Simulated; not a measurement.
## InSe (001), gamma: a film clamped to its substrate

A thin film takes the in-plane lattice of its substrate and is free along the normal. How do the free axis and the stress follow the misfit? The strained cell has c along the film normal; unstrained it is a = 4.0368 Å, b = 4.0368 Å, c = 24.9034 Å, α = 90.00°, β = 90.00°, γ = 120.00°, with 12 atoms.

Calculated with an electronic-structure code, PBE-D3(BJ), PAW files of the set soft_1, cutoff 600 eV, Fermi–Dirac smearing 0.02 eV, k-mesh 8×8×2, no spin polarisation, no spin-orbit coupling.

Relaxed positions at 0 %:

```csv
atom,x,y,z
In,0.0000,0.0000,0.0000
In,0.0000,0.0000,0.8878
In,0.6667,0.3333,0.3333
In,0.6667,0.3333,0.2211
In,0.3333,0.6667,0.6666
In,0.3333,0.6667,0.5545
Se,0.0000,0.0000,0.3849
Se,0.0000,0.0000,0.1697
Se,0.6667,0.3333,0.7182
Se,0.6667,0.3333,0.5030
Se,0.3333,0.6667,0.0515
Se,0.3333,0.6667,0.8363
```

| ε∥ (%) | a (Å) | c (Å) | ε⊥ (%) | σ (GPa, tension positive) |
| --- | --- | --- | --- | --- |
| −3 | 3.9157 | 25.4522 | 2.204 | −2.54 |
| −2 | 3.9561 | 25.2819 | 1.520 | −1.62 |
| −1 | 3.9964 | 25.0965 | 0.776 | −0.78 |
| 0 | 4.0368 | 24.9034 | 0.000 | 0.00 |
| 1 | 4.0772 | 24.7159 | −0.753 | 0.70 |
| 3 | 4.1579 | 24.2853 | −2.482 | 1.92 |

**Question.** Fit both responses and give the free strain and the stress at +2 %, a row left out above.

Least squares with y = y0 + y1 ε + y2 ε² (ε in %) gives ε⊥ = 0.020 + (−0.7802) ε + (−0.0174) ε² and σ = 0.00 + (0.743) ε + (−0.034) ε² GPa. The linear terms put the ratio of free to applied strain at −0.780 and the biaxial modulus at 74 GPa.

At +2 % the free strain comes out as −1.610 %. The run itself gives −1.644 %, so the estimate misses by 0.034 %, more than the largest misfit of the fitted rows (0.024 %).

The stress comes out as 1.35 GPa. The run itself gives 1.32 GPa, so the estimate misses by 0.03 GPa, more than the largest misfit of the fitted rows (0.01 GPa).

With c as the unique axis, zero normal stress gives ε⊥/ε∥ = −2C13/C33 for relaxed atoms, so 2C13/C33 is about 0.78.

The negative ε² term means that the crystal stiffens in compression and softens in tension.

Measured cost of this study's runs, whether or not they are used above (PBE-D3(BJ), InSe, cutoff 600 eV), all on 4 threads of Arm Neoverse V2, shared host:

| run | atoms | k-mesh | runs | wall time |
| --- | --- | --- | --- | --- |
| cell relaxation | 4 | 8×8×8 | 1 | 43 s |
| cell relaxation and bands | 12 | 8×8×2 | 7 | 2.8 to 4.8 min each |

[Logs are printed without paths, hosts, clocks, repeated set-up lines and the standing remarks that a program may print on its own settings, such as how far it seeks lower states.]
